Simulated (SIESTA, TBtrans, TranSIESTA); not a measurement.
# Transport through point contact of two Rh(111) tips, apexes (Rh and Rh) 3.06 Å apart as built, 3 x 3 cell (relaxed at zero bias, lead layers held), part 2 of 2

The experiment to be met: low-temperature conductance histograms of Rh, Pd, Ir and Pt show a single peak, centred between 1.5 and 2.5 G0, taken as a one-atom contact (Quantum properties of atomic-sized conductors (review, 2002), arXiv cond-mat/0208239). Which level of theory is enough for the transmission of point contact of two Rh(111) tips, apexes (Rh and Rh) 3.06 Å apart as built, 3 x 3 cell (relaxed at zero bias, lead layers held)? The current runs along the third cell vector; the first and last atoms are layers of the leads.

SIESTA 5.4.2, TBtrans 5.4.2 and TranSIESTA 5.4.2; PBE, numerical atomic orbitals (SZP), PseudoDojo norm-conserving files converted to PSML; other levels are named step by step (the session's first sound run).

So far, conductance (G₀): step 5 (T(E) at 0 V, case PBE, SZP, periodic) 1.17. Also open channels of the lead: step 5 14.6.

### 7. Transmission at zero bias, case basis SZ

This step: PBE, numerical atomic orbitals (SZ), PseudoDojo norm-conserving files converted to PSML; Hamiltonian of the periodic cell between leads' self-energies (TBtrans 5.4.2).

TBT.fdf reads:

```
TS.Voltage 0 eV
TBT.HS DEV.TSHS
%block TBT.k
  4 0 0 0.0
  0 4 0 0.0
  0 0 1 0.0
%endblock TBT.k
%block TBT.Contour.line
  from -1.02 eV to 1.02 eV
  delta 0.04 eV
  method mid-rule
%endblock TBT.Contour.line
TBT.T.Bulk true
TBT.DOS.Gf true
TBT.T.Eig 5
TBT.Elecs.Eta 0.0001 eV
%include DEV.fdf
```

Run with:

```bash
OMP_NUM_THREADS=1 mpirun -n 8 tbtrans TBT.fdf > sz.tbt0.out
```

Run time: 2 min. Hardware: 8 MPI ranks of Arm Neoverse V2, shared host; peak memory 0.58 GiB.

One spin. The transmission by energy, zero at the Fermi level:

energy (eV), transmission and a bar from the least value:
```
   -1.000       0.98 ####
   -0.920       1.16 ########
   -0.880       1.08 ######
   -0.800       0.85 #
   -0.720       0.81 
   -0.640       0.95 ###
   -0.600       0.94 ###
   -0.520       0.99 ####
   -0.440       1.23 ##########
   -0.360       1.22 ##########
   -0.320       1.04 ######
   -0.240       0.96 ####
   -0.160       0.99 ####
   -0.120       0.99 ####
   -0.040       0.97 ####
    0.000       0.99 ####
    0.040       1.02 #####
    0.080       1.08 ######
    0.120       0.89 ##
    0.160       0.97 ####
    0.240       1.55 ##################
    0.320       2.07 ##############################
    0.360       1.78 #######################
    0.440       1.02 #####
    0.520       0.93 ###
    0.600       0.92 ###
    0.640       0.92 ###
    0.720       0.91 ##
    0.800       0.89 ##
    0.880       0.85 #
    0.920       0.84 #
    1.000       0.83
```

The conductance is 0.996 G0, 15 % under that of the case PBE, SZP, periodic. The largest eigenchannels at the Fermi level pass 0.90, 0.077 and 0.016 (means over the transverse mesh).

### 8. Self-consistent junction, 0 V, case basis DZP

This step: PBE, numerical atomic orbitals (DZP), PseudoDojo norm-conserving files converted to PSML; periodic run of the junction (SIESTA 5.4.2).

Changed here: basis DZP. A smaller basis is cheaper as a rule and a larger one more complete; the conductance shows what that is worth. The electrode was run again at this level first.

DEV.fdf reads:

```
SystemLabel DEV
NumberOfAtoms 71
NumberOfSpecies 1
%block ChemicalSpeciesLabel
  1 45 Rh
%endblock ChemicalSpeciesLabel
LatticeConstant 1.0 Ang
%block LatticeVectors
  8.124657 0.000000 0.000000
  4.062328 7.036159 0.000000
  0.000000 0.000000 24.951390
%endblock LatticeVectors
AtomicCoordinatesFormat Ang
%block AtomicCoordinatesAndAtomicSpecies
  0.000000 0.000000 1.105626 1
  1.354109 2.345386 1.105626 1
  2.708219 4.690773 1.105626 1
  2.708219 0.000000 1.105626 1
  4.062328 2.345386 1.105626 1
  5.416438 4.690773 1.105626 1
  5.416438 0.000000 1.105626 1
  6.770547 2.345386 1.105626 1
  8.124657 4.690773 1.105626 1
  1.354109 0.781795 3.316877 1
  2.708219 3.127182 3.316877 1
  4.062328 5.472568 3.316877 1
  4.062328 0.781795 3.316877 1
  5.416438 3.127182 3.316877 1
  6.770547 5.472568 3.316877 1
  6.770547 0.781795 3.316877 1
  8.124657 3.127182 3.316877 1
  9.478766 5.472568 3.316877 1
  2.708219 1.563591 5.528129 1
  4.062328 3.908977 5.528129 1
  5.416438 6.254364 5.528129 1
  5.416438 1.563591 5.528129 1
  6.770547 3.908977 5.528129 1
  8.124657 6.254364 5.528129 1
  8.124657 1.563591 5.528129 1
  9.478766 3.908977 5.528129 1
  10.832876 6.254364 5.528129 1
  5.417059 4.625603 7.664321 1
  4.116056 2.376406 7.660612 1
  6.714419 2.378509 7.664321 1
  5.419316 3.128844 9.729581 1
  5.417550 3.127825 13.018813 1
  5.416756 4.631607 15.086708 1
  4.114894 2.375737 15.084029 1
  6.719465 2.375258 15.086710 1
  2.708219 1.563591 17.212010 1
  4.062328 3.908977 17.212010 1
  5.416438 6.254364 17.212010 1
  5.416438 1.563591 17.212010 1
  6.770547 3.908977 17.212010 1
  8.124657 6.254364 17.212010 1
  8.124657 1.563591 17.212010 1
  9.478766 3.908977 17.212010 1
  10.832876 6.254364 17.212010 1
  0.000000 0.000000 19.423261 1
  1.354109 2.345386 19.423261 1
  2.708219 4.690773 19.423261 1
  2.708219 0.000000 19.423261 1
  4.062328 2.345386 19.423261 1
  5.416438 4.690773 19.423261 1
  5.416438 0.000000 19.423261 1
  6.770547 2.345386 19.423261 1
  8.124657 4.690773 19.423261 1
  1.354109 0.781795 21.634513 1
  2.708219 3.127182 21.634513 1
  4.062328 5.472568 21.634513 1
  4.062328 0.781795 21.634513 1
  5.416438 3.127182 21.634513 1
  6.770547 5.472568 21.634513 1
  6.770547 0.781795 21.634513 1
  8.124657 3.127182 21.634513 1
  9.478766 5.472568 21.634513 1
  2.708219 1.563591 23.845764 1
  4.062328 3.908977 23.845764 1
  5.416438 6.254364 23.845764 1
  5.416438 1.563591 23.845764 1
  6.770547 3.908977 23.845764 1
  8.124657 6.254364 23.845764 1
  8.124657 1.563591 23.845764 1
  9.478766 3.908977 23.845764 1
  10.832876 6.254364 23.845764 1
%endblock AtomicCoordinatesAndAtomicSpecies
XC.Functional GGA
XC.Authors PBE
PAO.BasisSize DZP
PAO.EnergyShift 0.01 Ry
PAO.SplitNorm 0.15
Mesh.Cutoff 300 Ry
ElectronicTemperature 300 K
Spin non-polarized
MaxSCFIterations 200
SCF.MustConverge true
SCF.DM.Tolerance 0.0001
SCF.H.Tolerance 0.001 eV
SCF.Mixer.Method Pulay
SCF.Mixer.Weight 0.05
SCF.Mixer.History 10
WriteMullikenPop 1
%block kgrid.MonkhorstPack
  4 0 0 0.0
  0 4 0 0.0
  0 0 2 0.0
%endblock kgrid.MonkhorstPack
%block TS.Elecs
  Left
  Right
%endblock TS.Elecs
%block TS.Elec.Left
  HS ELEC.TSHS
  chemical-potential Left
  semi-inf-direction -A3
  electrode-position 1
  bulk false
  Eta 0.0001 eV
  Out-of-core true
  tbt.Out-of-core false
%endblock TS.Elec.Left
%block TS.Elec.Right
  HS ELEC.TSHS
  chemical-potential Right
  semi-inf-direction +A3
  electrode-position end -1
  bulk false
  Eta 0.0001 eV
  Out-of-core true
  tbt.Out-of-core false
%endblock TS.Elec.Right
%block TS.ChemPots
  Left
  Right
%endblock TS.ChemPots
%block TS.ChemPot.Left
  mu V/2
  contour.eq
    begin
      C-Left
      T-Left
    end
%endblock TS.ChemPot.Left
%block TS.Contour.C-Left
  part circle
  from -100.0 eV + V/2 to -10 kT + V/2
  points 40
  method g-legendre
%endblock TS.Contour.C-Left
%block TS.Contour.T-Left
  part tail
  from prev to inf
  points 10
  method g-fermi
%endblock TS.Contour.T-Left
%block TS.ChemPot.Right
  mu -V/2
  contour.eq
    begin
      C-Right
      T-Right
    end
%endblock TS.ChemPot.Right
%block TS.Contour.C-Right
  part circle
  from -100.0 eV - V/2 to -10 kT - V/2
  points 40
  method g-legendre
%endblock TS.Contour.C-Right
%block TS.Contour.T-Right
  part tail
  from prev to inf
  points 10
  method g-fermi
%endblock TS.Contour.T-Right
TS.Elecs.Neglect.Principal true
TS.Contours.Eq.Pole 2.5 eV
%block TS.Contours.nEq
  neq
%endblock TS.Contours.nEq
%block TS.Contour.nEq.neq
  part line
  from -|V|/2 - 5 kT to |V|/2 + 5 kT
  delta 0.02 eV
  method mid-rule
%endblock TS.Contour.nEq.neq
SaveElectrostaticPotential true
DM.UseSaveDM true
SolutionMethod diagon
TS.HS.Save true
```

Run with:

```bash
OMP_NUM_THREADS=1 mpirun -n 8 siesta DEV.fdf > dzp.scf0.out
```

The job ended after 22 min (8 MPI ranks; peak memory 2.5 GiB).

The largest force on an atom between the electrode layers is 0.64 eV/Å; atoms there that the relaxation held count too.

### 9. Transmission at zero bias, case basis DZP

This step: PBE, numerical atomic orbitals (DZP), PseudoDojo norm-conserving files converted to PSML; Hamiltonian of the periodic cell between leads' self-energies (TBtrans 5.4.2).

TBT.fdf is that of step 7.

Run with:

```bash
OMP_NUM_THREADS=1 mpirun -n 8 tbtrans TBT.fdf > dzp.tbt0.out
```

Wall time 13 min (8 MPI ranks); peak memory 1.4 GiB.

One spin. Table of transmission by energy, zero at the Fermi level:

energy (eV), transmission and a bar from the least value:
```
   -1.000       0.98 #
   -0.920       1.03 ##
   -0.800       0.99 ##
   -0.720       0.91 
   -0.640       1.11 ####
   -0.600       1.06 ###
   -0.520       0.96 #
   -0.440       1.04 ##
   -0.320       1.17 #####
   -0.240       0.94 #
   -0.160       1.03 ##
   -0.040       1.02 ##
    0.000       1.10 ####
    0.040       1.15 #####
    0.160       1.62 #############
    0.240       2.00 ####################
    0.320       2.53 ##############################
    0.440       2.24 #########################
    0.520       1.32 ########
    0.600       1.08 ###
    0.720       1.04 ##
    0.800       1.00 ##
    0.920       0.92 
    1.000       0.90
```

The conductance is 1.12 G0, 4.2 % under that of the case PBE, SZP, periodic. The largest eigenchannels at the Fermi level pass 0.82, 0.18 and 0.091 (means over the transverse mesh).

### 10. The junction at zero bias, case functional LDA

This step: LDA, numerical atomic orbitals (SZP), PseudoDojo norm-conserving files converted to PSML; periodic run of the junction (SIESTA 5.4.2).

Changed here: functional LDA. The functional moves the levels of the channel against the Fermi level. The electrode was run again at this level first.

DEV.fdf, as its differences from that of step 8:

```diff
@@ -86,5 +86,5 @@
 %endblock AtomicCoordinatesAndAtomicSpecies
-XC.Functional GGA
-XC.Authors PBE
-PAO.BasisSize DZP
+XC.Functional LDA
+XC.Authors PW92
+PAO.BasisSize SZP
 PAO.EnergyShift 0.01 Ry
```

Run with:

```bash
OMP_NUM_THREADS=1 mpirun -n 8 siesta DEV.fdf > lda.scf0.out
```

The job ended after 7.7 min (8 MPI ranks; peak memory 2.2 GiB).

The largest force on an atom between the electrode layers is 1.0 eV/Å; atoms there that the relaxation held count too.

### 11. Transmission at zero bias, case functional LDA

This step: LDA, numerical atomic orbitals (SZP), PseudoDojo norm-conserving files converted to PSML; Hamiltonian of the periodic cell between leads' self-energies (TBtrans 5.4.2).

TBT.fdf is that of step 9.

Run with:

```bash
OMP_NUM_THREADS=1 mpirun -n 8 tbtrans TBT.fdf > lda.tbt0.out
```

It took 4.4 min on 8 MPI ranks; peak memory 0.84 GiB.

One spin. The transmission by energy, zero at the Fermi level:

| energy (eV) | transmission |
| --- | --- |
| -1.000 | 0.923 |
| -0.920 | 1.01 |
| -0.880 | 1.01 |
| -0.800 | 0.990 |
| -0.720 | 0.894 |
| -0.640 | 1.12 |
| -0.600 | 1.07 |
| -0.520 | 0.945 |
| -0.440 | 1.00 |
| -0.360 | 1.22 |
| -0.320 | 1.31 |
| -0.280 | 1.32 |
| -0.240 | 1.17 |
| -0.160 | 1.13 |
| -0.120 | 1.13 |
| -0.040 | 1.06 |
| 0.000 | 1.14 |
| 0.040 | 1.22 |
| 0.120 | 1.62 |
| 0.160 | 1.71 |
| 0.240 | 2.25 |
| 0.320 | 2.59 |
| 0.360 | 2.52 |
| 0.440 | 2.08 |
| 0.520 | 1.27 |
| 0.600 | 1.07 |
| 0.640 | 1.06 |
| 0.720 | 1.03 |
| 0.800 | 0.958 |
| 0.880 | 0.940 |
| 0.920 | 0.931 |
| 1.000 | 0.926 |

The conductance is 1.17 G0, within 0.5 % of that of the case PBE, SZP, periodic. The largest eigenchannels at the Fermi level pass 0.85, 0.20 and 0.083 (means over the transverse mesh).

### 12. Transmission at zero bias, case transverse k mesh 1×1

This step: PBE, numerical atomic orbitals (SZP), PseudoDojo norm-conserving files converted to PSML; Hamiltonian of the periodic cell between leads' self-energies (TBtrans 5.4.2).

Changed here: transverse k mesh 1×1. Tunnelling and scattering vary across the zone, so the transverse mesh is tested.

TBT.fdf, as its differences from that of step 11:

```diff
@@ -3,4 +3,4 @@
 %block TBT.k
-  4 0 0 0.0
-  0 4 0 0.0
+  1 0 0 0.0
+  0 1 0 0.0
   0 0 1 0.0
```

Run with:

```bash
OMP_NUM_THREADS=1 mpirun -n 8 tbtrans TBT.fdf > gamma.tbt0.out
```

Elapsed: 28 s, on 8 MPI ranks; peak memory 0.85 GiB.

One spin. The transmission by energy, zero at the Fermi level:

```
energy (eV)  transmission
     -1.000         0.488
     -0.960         0.733
     -0.920         0.909
     -0.880         0.831
     -0.840         0.629
     -0.800         0.461
     -0.720         0.308
     -0.680         0.278
     -0.640         0.243
     -0.560         0.481
     -0.520         0.766
     -0.440         0.821
     -0.400         0.748
     -0.360         0.997
     -0.320          1.53
     -0.280         0.815
     -0.240         0.639
     -0.200         0.825
     -0.120         0.883
     -0.080         0.840
     -0.040         0.824
      0.000         0.932
      0.040          1.00
      0.080          1.19
      0.120          1.18
      0.200          1.45
      0.240          1.69
      0.280          2.02
      0.360          2.79
      0.400          2.99
      0.440          2.97
      0.520          2.66
      0.560          1.69
      0.640          1.08
      0.680         0.980
      0.720         0.875
      0.800         0.387
      0.840        0.0501
      0.880        0.0648
      0.960         0.226
      1.000         0.388
```

The conductance is 0.940 G0, 19 % under that of the case PBE, SZP, periodic. The largest eigenchannels at the Fermi level pass 0.75, 0.092 and 0.090.

### 13. Self-consistent junction, 0 V

This step: PBE, numerical atomic orbitals (SZP), PseudoDojo norm-conserving files converted to PSML; open system by non-equilibrium Green functions (TranSIESTA 5.4.2).

Changed here: open boundaries. A periodic run needs no contour and no self-energies in its cycle; at zero bias it agrees with the open one where the leads screen well.

DEV.fdf, as its differences from that of step 10:

```diff
@@ -86,4 +86,4 @@
 %endblock AtomicCoordinatesAndAtomicSpecies
-XC.Functional LDA
-XC.Authors PW92
+XC.Functional GGA
+XC.Authors PBE
 PAO.BasisSize SZP
@@ -96,4 +96,6 @@
 SCF.MustConverge true
-SCF.DM.Tolerance 0.0001
-SCF.H.Tolerance 0.001 eV
+SCF.DM.Tolerance 0.002
+SCF.H.Tolerance 0.03 eV
+TS.SCF.DM.Tolerance 0.0001
+TS.SCF.H.Tolerance 2.205e-04 Ry
 SCF.Mixer.Method Pulay
@@ -188,3 +190,5 @@
 DM.UseSaveDM true
-SolutionMethod diagon
-TS.HS.Save true
+SolutionMethod transiesta
+TS.Voltage 0 eV
+TS.SCF.dQ.Converge false
+TS.Contours.nEq.Eta 0.005 eV
```

Run with:

```bash
OMP_NUM_THREADS=1 mpirun -n 8 siesta DEV.fdf > open.scf0.out
```

Run time: 13 min. Hardware: 8 MPI ranks; peak memory 2.5 GiB.

The run finished with changed settings (negf = true); it serves as a test.

The cycle met its tolerances with 1.0 electrons too many, so this case is not a sound solution and its transmission is not used. The charge balance is the check that shows it.

### 14. Transmission at zero bias

This step: PBE, numerical atomic orbitals (SZP), PseudoDojo norm-conserving files converted to PSML; open system by non-equilibrium Green functions (TBtrans 5.4.2).

TBT.fdf, as its differences from that of step 12:

```diff
@@ -1,6 +1,5 @@
 TS.Voltage 0 eV
-TBT.HS DEV.TSHS
 %block TBT.k
-  1 0 0 0.0
-  0 1 0 0.0
+  4 0 0 0.0
+  0 4 0 0.0
   0 0 1 0.0
```

Run with:

```bash
OMP_NUM_THREADS=1 mpirun -n 8 tbtrans TBT.fdf > open.tbt0.out
```

The job ended after 4.5 min (8 MPI ranks; peak memory 0.84 GiB).

The run finished with changed settings (negf = true); it serves as a test.

The cycle met its tolerances with 1.0 electrons too many, so this case is not a sound solution and its transmission is not used. The charge balance is the check that shows it.

Side by side:

```
                       quantity  this run  sound run  difference
transmission at the Fermi level    1.2006     1.1437      0.0570
               conductance (G₀)    1.2335     1.1660      0.0676
```

One result that differs is the conductance, 1.23 G₀ against 1.17 G₀.

### 15. The ladder of levels

This step: transmission of one junction over levels of basis, functional and code, with cost (SIESTA post-processed).

The levels are set side by side. They share one geometry, unless a row names other leads, so they differ by the settings that each row names.

Times from shared hosts; unsound rungs are left out. Ladder, by row:

```
                level  program  T at E_F, sum over listed spins  conductance (G0)  r.m.s. of T(E) from the first row  core-minutes, all zero-bias steps
   PBE, SZP, periodic  TBtrans                            1.144             1.166                                  0                              103.4
             basis SZ  TBtrans                           0.9913             0.996                             0.3579                              51.96
            basis DZP  TBtrans                            1.098             1.117                            0.05094                              298.8
       functional LDA  TBtrans                            1.138              1.17                            0.05792                              102.4
transverse k mesh 1×1  TBtrans                           0.9321            0.9396                             0.5132                              71.83
```

1e-10 stands for smaller values and for energies where a level's lead has no channel. Table of transmission by energy, zero at the Fermi level:

```csv
energy (eV),"PBE, SZP, periodic",basis SZ,basis DZP,functional LDA,transverse k mesh 1×1
-1.000,0.950,0.982,0.978,0.923,0.488
-0.920,1.02,1.16,1.03,1.01,0.909
-0.840,1.02,0.986,1.01,1.01,0.629
-0.760,0.939,0.824,0.929,0.969,0.360
-0.680,1.09,0.808,1.09,1.08,0.278
-0.640,1.11,0.948,1.11,1.12,0.243
-0.600,1.06,0.941,1.06,1.07,0.222
-0.520,0.954,0.995,0.962,0.945,0.766
-0.440,1.04,1.23,1.04,1.00,0.821
-0.360,1.16,1.22,1.13,1.22,0.997
-0.320,1.32,1.04,1.17,1.31,1.53
-0.280,1.16,0.987,0.996,1.32,0.815
-0.200,1.01,0.972,0.906,1.08,0.825
-0.120,1.12,0.990,1.06,1.13,0.883
-0.040,1.06,0.970,1.02,1.06,0.824
0.000,1.14,0.991,1.10,1.14,0.932
0.040,1.21,1.02,1.15,1.22,1.00
0.120,1.56,0.888,1.52,1.62,1.18
0.200,1.67,1.29,1.59,1.75,1.45
0.280,2.43,1.93,2.39,2.53,2.02
0.320,2.57,2.07,2.53,2.59,2.42
0.360,2.55,1.78,2.51,2.52,2.79
0.440,2.27,1.02,2.24,2.08,2.97
0.520,1.34,0.929,1.32,1.27,2.66
0.600,1.08,0.920,1.08,1.07,1.24
0.680,1.05,0.916,1.05,1.04,0.980
0.760,1.01,0.907,1.02,0.997,0.734
0.840,0.940,0.874,0.965,0.944,0.0501
0.920,0.922,0.840,0.920,0.931,0.119
1.000,0.912,0.826,0.903,0.926,0.388
```

### 16. Outcome

```yaml
conductance_pbe_szp_periodic: 1.17 G₀
conductance_basis_sz: 0.996 G₀
conductance_basis_dzp: 1.12 G₀
conductance_functional_lda: 1.17 G₀
conductance_transverse_k_mesh_1x1: 0.940 G₀
largest_force_component_left_on_a_free_atom_in_the_relaxation_shown_at_its_settings: 0.0204 eV/Å
```

What this shows: With T(E) at one k-point, a test of sampling and no level, the conductance is 0.940 G0. The conductance is 1.12 G0 by basis DZP and spans 0.996 (basis SZ) to 1.17 G0 (functional LDA) over the 4 levels of the ladder counted here; side tests aren't counted. So the choice matters moderately. Against the experiment, the case PBE, SZP, periodic gives 1.17 G0, which is lower; 0 of the 5 cases fall between 1.5 and 2.5 G0. A histogram averages over many geometries, of which this is one. Among rungs that give a conductance the cost spans 52 to 299 core-minutes on shared hosts, where costs within about 30 % count as alike and the number of cycles enters too; among the ladder's rungs the cheapest within 10 % of the conductance by PBE, SZP, periodic is functional LDA or PBE, SZP, periodic, a match at the Fermi level that need not hold over the whole curve. The lower face lies in the electrode layer itself, so the junction's own Hamiltonian is kept there and the leads enter by their self-energies alone. In the case transverse k mesh 1×1 T(E) doesn't run one way near the Fermi level; it lies from 0.82 to 1.2 within 0.08 eV. T(E) is not on one transverse mesh throughout (4×4 and 1×1), so differences between cases hold the meshes' errors too. After the relaxation the apexes stand 3.29 Å apart. Of the session's 20 records, 6 are not shown: repeated electrode runs and relaxations, cycles of the same form as earlier ones, some side tests of settings, or summaries that rest on unsound runs.

[Logs are printed without paths, hosts, clocks, repeated set-up lines and the standing remarks that a program may print on its own settings, such as how far it seeks lower states.]

[Hosts, paths, dates, database ids (printed as entryN), source tags and the programs' standing remarks are cut or masked in the printed files.]
